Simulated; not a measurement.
# Angle-resolved view of bilayer T-SnO2, part 2 of 2

Wanted: the bands by layer, the work function or ionisation potential, and valence spectra of bilayer T-SnO2. Spin–orbit coupling is left out of the bands unless a step names it.

DFT, LDA, plane-wave PAW, default files, scalar-relativistic (the session's first sound run).

So far, gap on the k-mesh (eV): step 2 (the crystal that the slab is cut from) 1.96.

## (4) Bands by layer (continued)

Regions along c: top from 13.1 to 18.9 Å, middle from 9.4 to 13.1 Å.

States with weight above 0.08 nearest the zero at K of the zone, within the window kept, -6.9 to 5.2 eV (levels that the program groups as degenerate share a row):

```tsv
E (eV)	weight, total	weight, top	weight, middle
-3.98	1.00	0.39	0.23
-3.96	1.00	0.22	0.55
-3.85	1.00	0.23	0.53
-3.81	1.00	0.41	0.17
-2.94	1.00	0.28	0.44
-2.81	1.00	0.27	0.45
-0.64	1.00	0.24	0.52
-0.39	1.00	0.37	0.26
-0.31	1.00	0.36	0.27
-0.04	1.00	0.22	0.55
```

States with weight above 0.08 nearest the zero at Γ of the zone, within the window kept, -6.9 to 5.2 eV (levels that the program groups as degenerate share a row):

```tsv
E (eV)	weight, total	weight, top	weight, middle
-3.72	1.00	0.30	0.40
-3.40	1.00	0.34	0.31
-1.60	2.00	0.51	0.97
-1.56	2.00	0.58	0.84
-1.24	1.00	0.31	0.38
-1.13	2.00	0.63	0.73
-1.09	2.00	0.56	0.86
-0.64	1.00	0.32	0.35
2.03	1.00	0.32	0.35
2.63	1.00	0.31	0.37
```

States with weight above 0.08 nearest the zero at M of the zone, within the window kept, -6.9 to 5.2 eV (levels that the program groups as degenerate share a row):

```tsv
E (eV)	weight, total	weight, top	weight, middle
-4.59	1.00	0.30	0.40
-4.43	1.00	0.31	0.38
-3.46	1.00	0.30	0.39
-3.42	1.00	0.31	0.38
-1.54	1.00	0.26	0.47
-1.19	1.00	0.34	0.31
-0.67	1.00	0.28	0.44
-0.61	1.00	0.27	0.45
-0.57	1.00	0.35	0.29
-0.15	1.00	0.27	0.45
```

The largest force component on a free atom is 0.074 eV/Å. The relaxation held a dispersion term that this run leaves out, so the two needn't agree; the term doesn't enter the levels.

## (5) With r²SCAN

This step: DFT, r2SCAN, plane-wave PAW, default files, scalar-relativistic.

The run is repeated with r²SCAN on the same cell, to see how much the levels hang on the functional.

Contents of input.yaml:

```yaml
crystal:
  lattice:
    - [3.2305756169, -3.0e-10, 0.0]
    - [-1.6152878082, 2.7977605532, 0.0]
    - [0.0, 0.0, 22.4268848511]
  atoms:
    - { symbol: O, position: [0.6666666667, 0.3333333333, 0.6503250425] }
    - { symbol: Sn, position: [0.0, 0.0, 0.6075331742] }
    - { symbol: O, position: [0.3333333333, 0.6666666667, 0.5648168814] }
    - { symbol: O, position: [0.3333333333, 0.6666666667, 0.4351831186] }
    - { symbol: Sn, position: [0.0, 0.0, 0.3924668258] }
    - { symbol: O, position: [0.6666666667, 0.3333333333, 0.3496749575] }
kpoints:
  mp_grid: { grid: [12, 12, 1] }
scf:
  occupations: { method: fermi_dirac, width: 0.02 }
  n_extra_bands: 8
hamiltonian:
  xc: r2scan
  pseudopotentials: { kind: paw }
output:
  forces: true
  write_potential: true
  volumetric_format: []
  eigenstates:
    kpoints:
      - [0.33333333, 0.33333333, 0.0]
      - [0.31666667, 0.31666667, 0.0]
      - [0.3, 0.3, 0.0]
      - [0.28333333, 0.28333333, 0.0]
      - [0.26666667, 0.26666667, 0.0]
      - [0.25, 0.25, 0.0]
      # [... 40 more points ...]
      - [0.36666667, 0.26666667, 0.0]
      - [0.35, 0.3, 0.0]
    e_range: [-8.0, 6.0]
    unfold:
      supercell_matrix: [[1, 0, 0], [0, 1, 0], [0, 0, 1]]
      layers: { axis: 3, edges: [0.156063, 0.41721, 0.58279, 0.583236, 0.843937] }
```

The run is started by

```sh
dft run input.yaml --threads 2 --pin off --max-ram 4096MiB --backend cpu --events-out ev --progress --plain --runs-dir out
```

Elapsed: 51 s, on 2 threads of Arm Neoverse V1, shared host; peak memory 0.82 GiB.

Numbers from this step:

| Item | Value |
| --- | --- |
| free energy | -14350.9200 eV |
| Fermi energy | -0.8671 eV |
| gap on the k-mesh | 2.685 eV |
| ionisation potential, upper face | 8.308 eV |
| upper vacuum level less the lowest empty level (Kohn–Sham affinity) | 5.623 eV |
| ionisation potential, lower face | 8.308 eV |

A(k,E), total over k along the path and E. Zero: valence-band maximum.

Ten even steps from '_' (0.0 eV⁻¹) to '@' (10.0 eV⁻¹), each cell a mean:
```
____________..::__________________..--..____________________
______________....________________::________________________
________________....__________..::__________________________
__________________..::______....____________________________
____________________..........______________________________
________________________..__________________________________
____________________________________________________________
____________________________________________________________
____________________________________________________________
____________________________________________________________
==----::::::::........______......::........::::..::------==
::::::------------------::--====++==++++++++++++++==----::::
__________::==++++++++##@@%%==--::....::::::::::::..________
______..--::______..++**==****==..................::::______
__..--::______::--++::______..====::__________________--..__
::..____..::--::--______________::::----::______________..::
__..::--::__::::____..::::::..____..--....::------::..______
**++--::::--..____::::......::::______::--..______..--++****
____....______..--______________::..______::------::..______
____________..::__________________..::______________________
__________::..______________________..::____________________
______::--______________________________::::________________
```
Columns: k along the path (Å⁻¹) from 0 to 3.07; rows upwards: E (eV) from -6.33 to 5.47.

Peaks of A(k,E) at the labelled points: for each region the eleven nearest the zero at most, each over 6 % of that point's highest, and the highest may be left out; weight and spread sum the levels within three half widths or 0.3 eV, so near peaks share levels. Peaks of the spectral function, the first 40 of 66 rows:

```tsv
point	weight on	E (eV)	A (1/eV)	weight near the peak	rms spread of levels (eV)
K	total	-3.95	14.02	4	0.073
K	total	-3.83	11.39	4	0.073
K	total	-2.85	7.289	2	0.063
K	total	-2.73	7.295	2	0.063
K	total	-0.63	6.686	2	0.116
K	total	-0.37	8.79	3	0.131
K	total	-0.33	8.843	4	0.209
K	total	-0.03	6.605	2	0.139
K	top	-3.95	4.25	1.253	0.078
K	top	-3.79	3.669	1.253	0.078
K	top	-2.85	2.027	0.552	0.063
K	top	-2.73	2.003	0.552	0.063
K	top	-0.63	1.682	0.613	0.114
K	top	-0.37	3.173	0.975	0.121
K	top	-0.33	3.172	1.201	0.185
K	top	-0.03	1.539	0.588	0.135
K	middle	-3.95	5.478	1.484	0.064
K	middle	-3.83	4.691	1.484	0.064
K	middle	-2.85	3.217	0.891	0.063
K	middle	-2.73	3.271	0.891	0.063
K	middle	-0.63	3.292	0.768	0.11
K	middle	-0.37	2.434	1.044	0.138
K	middle	-0.33	2.489	1.586	0.239
K	middle	-0.03	3.495	0.818	0.131
Γ	total	-3.69	6.488	1	0
Γ	total	-3.37	6.53	1	0
Γ	total	-1.53	22.1	4	0.021
Γ	total	-1.09	24.04	5	0.043
Γ	total	-0.61	6.568	1	0
Γ	total	2.69	6.344	1	0
Γ	total	3.29	6.317	1	0
Γ	top	-3.69	1.976	0.304	0
Γ	top	-3.37	2.263	0.348	0
Γ	top	-1.53	6	1.079	0.021
Γ	top	-1.09	7.26	1.523	0.043
Γ	top	-0.61	2.063	0.315	0
Γ	top	2.69	1.991	0.314	0
Γ	top	3.29	2.013	0.319	0
Γ	middle	-3.69	2.52	0.39	0
Γ	middle	-3.37	1.992	0.302	0
```

The planar mean, electrostatic potential oscillates, so the rows of the table below give means over windows of 1 Å about each position, cut where the curve ends. Its maxima inside the range that stand out by 2 % of the span (Å: eV): 8.8: -0.871, 11.2: 7.96, 13.6: -0.871. Its minima: 8.1: -7.94, 9.5: -7.93, 13.0: -7.93, 14.3: -7.94.

From the valence-band maximum. Planar mean, electrostatic potential against z; means over each step:

z (Å), planar mean, electrostatic potential (eV) and a bar from the least value:
```
        0       8.31 ##############################
        1       8.31 ##############################
        2       8.31 ##############################
        3       8.31 ##############################
        4       8.31 ##############################
        5       8.31 ##############################
        6       8.25 ##############################
        7       6.02 #########################
        8      -5.19 
        9      -3.42 ####
       10      -1.38 #########
       11       7.64 #############################
       12       4.30 #####################
       13      -5.34 
       14      -4.34 ##
       15       1.19 ##############
       16       8.05 #############################
       17       8.30 ##############################
       18       8.31 ##############################
       19       8.31 ##############################
       20       8.31 ##############################
       21       8.31 ##############################
       22       8.31 ##############################
```

Side by side:

```tsv
quantity	this run	base run	difference
ionisation potential, upper face (eV)	8.3082	8.2399	0.0683
upper vacuum level less the lowest empty level (Kohn–Sham affinity) (eV)	5.6229	6.2112	-0.588
gap on the k-mesh (eV)	2.6852	2.0286	0.657
```

The two runs differ clearly in the gap on the k-mesh: 2.69 eV against 2.03 eV.

## (6) Outcome

| Property | Result |
| --- | --- |
| ionisation potential | 8.24 eV |
| electron affinity (Kohn–Sham) | 6.21 eV |

What this shows: The valence top of bilayer T-SnO2 lies 8.24 eV below the vacuum and the lowest empty level 6.21 eV. The gap on the path is indirect, from a point between K and Γ to Γ. At 1486.7 eV the valence spectrum has its highest listed peaks within 13 eV at 0.7 eV (mixed, O 2p leading), 4.1 eV (mixed, Sn 5p leading) and 6.6 eV (Sn 5s), and the deeper Sn 4d line at 19.7 eV is higher still (without the spin–orbit splitting that a measurement shows). The shell named is the one with most of the intensity, cross sections included, not always the one with most states there. With r²SCAN, the ionisation potential moves from 8.24 to 8.31 eV. The structure comes from a computed Materials Project entry, not from a measurement. The in-plane lattice is the parent's, not this functional's own, and band edges are sensitive to such strain. Semilocal functionals put filled localised shells such as Sn 4d too near the top of the filled states. Spin–orbit coupling is left out, which matters for the heavy atoms here. The affinity uses the Kohn–Sham gap, which is too small, so the true affinity is lower and the true ionisation potential usually higher.

[Logs are printed without paths, hosts, clocks, repeated set-up lines and the standing remarks that a program may print on its own settings, such as how far it seeks lower states.]

[Hosts, paths, dates, database ids (printed as entryN), source tags and the programs' standing remarks are cut or masked in the printed files.]

[Maps of the electrostatic potential energy from the program leave out the sawtooth potential of an applied field or a dipole correction, so their vacuum need not be flat; work functions include it.]
